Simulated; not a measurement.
# Bi2C3N6 (R32): the dielectric response by several routes, part 2 of 2

Aim: the electronic dielectric constant of Bi2C3N6 (R32) by perturbation theory, a sum over states and the RPA step of G0W0.

Linear response on PBE, plane waves, PAW. Known limits of the many-body steps: not at the basis limit; no spin-orbit coupling.

So far. Step 2 (Response to a homogeneous field): One over ε∞ averages 0.20, somewhat under the quarter of exact exchange in PBE0. Step 3 (Independent-particle spectrum): The sum gives ε∞ = 4.62 and 9.75 without local fields.

## (4) RPA screening from the G0W0 run

G0W0 replaces the xc potential by the self-energy, built once from these orbitals. Only a window of levels is corrected, while the sums run over the empty bands that the input names. This step takes PAW set soft_1 files.

This step: G0W0 on PBE, plane waves, PAW; PAW set soft_1.

input.yaml reads:

```yaml
crystal:
  lattice:
    - [3.3842464878, 1.9538956208, 5.0940350304]
    - [-3.3842464878, 1.9538956208, 5.0940350304]
    - [0.0, -3.9077912415, 5.0940350304]
  atoms:
    - { symbol: Bi, position: [0.17491781, 0.17491781, 0.17491781] }
    - { symbol: Bi, position: [0.82508219, 0.82508219, 0.82508219] }
    - { symbol: C, position: [0.0, 0.72460066, 0.27539934] }
    - { symbol: C, position: [0.72460066, 0.27539934, 0.0] }
    - { symbol: C, position: [0.27539934, 0.0, 0.72460066] }
    - { symbol: "N", position: [0.38835078, 0.99201894, 0.84259242] }
    - { symbol: "N", position: [0.99201894, 0.84259242, 0.38835078] }
    - { symbol: "N", position: [0.84259242, 0.38835078, 0.99201894] }
    - { symbol: "N", position: [0.15740758, 0.00798106, 0.61164922] }
    - { symbol: "N", position: [0.61164922, 0.15740758, 0.00798106] }
    - { symbol: "N", position: [0.00798106, 0.61164922, 0.15740758] }
kpoints:
  mp_grid: { grid: [4, 4, 4] }
hamiltonian:
  xc: pbe
  pseudopotentials: { kind: paw, paw: { folder: soft_1 } }
scf:
  occupations: { method: fixed }
gw:
  n_empty_bands: 1017
  ecut_chi: 170.0
  qp_bands: [v3, c3]
  qp_kpoints: band_edges
  screening: { model: contour_deformation }
```

Command:

```
> dft run input.yaml --threads 2 --pin off --max-ram 92160MiB --backend cuda --events-out ev --progress --plain --runs-dir out --devices 1 --max-vram 13GiB
```

Numbers of over 12 decimals in the logs are rounded to 6 here.

The program printed:

```text
GPUs: using 1 of 1 available (devices: 1).
[...]
GPU FFT provider: cuFFT
GPU libraries: cuBLAS 13.8.2, cuFFT 12.4.0, cuSOLVER 12.3.4
Crystal: 11 atoms, lattice volume = 202.105 Å³
Basis set: ecut = 420 eV, 3959 PW (Γ)
Bands: 47, of which v1, the nominal top of the filled ones, is band 36 counted from 1 (35 counted from 0)
Symmetry: 6 space group operations
[...]
k-points: 13 of 64 (time reversal used)
[...]
1    35      3.3139   -20.3643     2.5643   -17.2359  0.7124     2.7417     2.7499  root
[...]
12    36      3.8819   -19.8775     2.1563   -17.1594  0.7223     3.3130     3.3201  root
    12    37      6.2999    -9.9072    -3.5394   -13.8053  0.7686     6.6607     6.6586  root
    12    38      6.2999    -9.9072    -3.5394   -13.8053  0.7686     6.6607     6.6586  root
    12    39      6.7435    -9.0428    -3.6861   -12.9832  0.7801     6.9989     6.9978  root
[key lines of the parts left out:]
SCF converged after 9 iterations
Free energy (F): -27852.164991 eV
Fermi energy:    4.185740 eV
```

Run time: 2.3 min. Hardware: 1 × NVIDIA H100 80GB HBM3 (shared by 6 runs) with 2 threads of AMD EPYC 7R13 (Zen 3), shared host; peak memory 4.4 GiB; 3.4 min of CPU time.

This step gave:

```
bands summed                                 : 1053
RPA ε∞ on this mesh (eigenvalues)            : 3.966, 3.966, 8.671
plane waves in the screening matrix          : 1007
G0W0 gap on the mesh                         : 2.339 eV
k of the valence top                         : 0, 0, 0
k of the conduction bottom                   : 0.25, 0.25, 0.25
starting gap on the mesh                     : 1.544 eV
least direct G0W0 gap on the computed points : 2.868 eV
```

The gap on the mesh goes from 1.54 eV to 2.34 eV, a correction of +0.80 eV. Between the two edge states, bare exchange in place of the xc potential would open the gap by 5.58 eV, and correlation takes back 4.79 eV.

Mean over the mesh in bins of 0.25 1/Å. The static inverse dielectric function, diagonal by length of q+G:

length of q+G (Å⁻¹), static inverse dielectric function, diagonal and a bar from the least value:
```
     0.31      0.227 
     0.54      0.297 ###
     0.78      0.382 ######
     1.02      0.465 #########
     1.27      0.545 #############
     1.51      0.610 ###############
     1.75      0.667 #################
     2.00      0.718 ###################
     2.26      0.760 #####################
     2.51      0.795 ######################
     2.76      0.823 ########################
     3.01      0.848 #########################
     3.26      0.869 #########################
     3.51      0.888 ##########################
     3.75      0.903 ###########################
     4.00      0.917 ###########################
     4.25      0.928 ############################
     4.50      0.939 ############################
     4.75      0.947 ############################
     5.00      0.955 #############################
     5.25      0.962 #############################
     5.50      0.968 #############################
     5.75      0.973 #############################
     6.00      0.977 ##############################
     6.25      0.981 ##############################
     6.50      0.985 ##############################
     6.65      0.986 ##############################
```

## (5) The values together

Times are wall times on 1 × NVIDIA H100 80GB HBM3 (shared by 6 runs) with 2 threads of AMD EPYC 7R13 (Zen 3), shared host, good to a factor of about two.

```csv
method,mesh,"ε∞, low",middle,high,mean,time
perturbation theory (local fields and xc kernel),4×4×4 (response on 64 points),4.15,4.15,9.10,5.80,42 s
sum over states (no local fields),4×4×4,4.62,4.62,9.75,6.33,45 s
"RPA with local fields, on the GW mesh",4×4×4,3.97,3.97,8.67,5.53,2.3 min
```

## (6) Summary of results

| Item | Value |
| --- | --- |
| perturbation theory (local fields and xc kernel) | 4.15, 4.15, 9.10 |
| sum over states (no local fields) | 4.62, 4.62, 9.75 |
| RPA with local fields, on the GW mesh | 3.97, 3.97, 8.67 |

In words: Mean Born effective charge: Bi1 5.24, C3 2.46, N6 -2.98 e. The most distinct maxima of the ε₂ (xx=yy) lie at 3.9 and 7.4 eV, the highest at 3.9 eV. The most distinct maxima of the loss function (xx=yy) lie at 5.8 and 18.3 eV, the highest at 18.3 eV. The sum without local fields gives 6.33 in the mean against 5.80 by perturbation theory; local fields lower ε∞ and the xc kernel gives part of it back, though the sum also carries the error of its own mesh. The RPA values on the 4×4×4 mesh average 0.95 times those of perturbation theory (means 5.53 and 5.80, which can hide unlike anisotropies). Without the xc kernel RPA should lie a little lower, as the mean does. Ions are clamped, so the lattice part of the static constant is not in these numbers.

[Paths, hosts, dates, memory and timing lines, banners, echoed tables and standing remarks are left out of the program output.]

[Logs are printed without paths, hosts, clocks, repeated set-up lines and the standing remarks that a program may print on its own settings, such as how far it seeks lower states.]

[Runs of the session that timed out or met a known fault of the program may be left out.]

[Cells called generated may have been cut or substituted from an entry of the Crystallography Open Database or the Materials Project.]

[Hosts, paths, dates, database ids (printed as entryN), source tags and the programs' standing remarks are cut or masked in the printed files.]
